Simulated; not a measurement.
All by the program, r2SCAN, independent particles, without spin-orbit coupling, without spin polarisation; meshes and broadenings differ.

Task: Order these by Drude plasma energy along the first axis, lowest first.
A. Zn (P6_3/mmc), 15.3 Å³ an atom
B. V (Im-3m), 13.9 Å³ an atom
C. ScAl3 (Pm-3m), 17.1 Å³ an atom
D. Ag (Fm-3m), 17.0 Å³ an atom

Result: C (5.91 eV), B (7.77 eV), A (8.50 eV), D (9.39 eV).

For reference: V, a metal, with a Drude term, main peak of the conductivity above 1 eV at 3.51 eV; ScAl3, a metal, with a Drude term, main peak of the conductivity above 1 eV at 2.18 eV; Zn, a metal, with a Drude term, main peak of the conductivity above 1 eV at 1.70 eV; Ag, a metal, with a Drude term, main peak of the conductivity above 1 eV at 14.50 eV.

Measured cost of this study's runs, whether or not they are used above, on shared hosts:

| run | level | formula | atoms | k-mesh | cutoff | dense mesh | hardware | wall time |
| --- | --- | --- | --- | --- | --- | --- | --- | --- |
| SCF and bands | r2SCAN | V | 1 | 11×11×11 | 500 eV | – | 4 threads of Intel Xeon at 2.70GHz | 1.3 s |
| SCF and optical response | r2SCAN | V | 1 | 14×14×14 | 500 eV | 18×18×18 | 4 threads of Intel Xeon at 2.70GHz | 12 s |
| SCF and bands | PBE | ScAl3 | 4 | 6×6×6 | 420 eV | – | 4 threads of Intel Xeon Platinum 8259CL at 2.50GHz (Skylake/Cascade Lake) | 6.7 s |
| SCF and optical response | r2SCAN | ScAl3 | 4 | 7×7×7 | 500 eV | 8×8×8 | 4 threads of Intel Xeon Platinum 8259CL at 2.50GHz (Skylake/Cascade Lake) | 36 s |
| SCF and bands | PBE | Zn | 2 | 10×10×5 | 420 eV | – | 4 threads of Arm Neoverse V1 | 0.8 s |
| SCF and optical response | r2SCAN | Zn | 2 | 13×13×6 | 500 eV | 15×15×7 | 4 threads of Arm Neoverse V1 | 74 s |
| SCF and bands | PBE | Ag | 1 | 9×9×9 | 420 eV | – | 4 threads of Intel Xeon Platinum 8488C (Sapphire Rapids) | 1.8 s |
| SCF and optical response | r2SCAN | Ag | 1 | 12×12×12 | 500 eV | 14×14×14 | 4 threads of Intel Xeon Platinum 8488C (Sapphire Rapids) | 14 s |
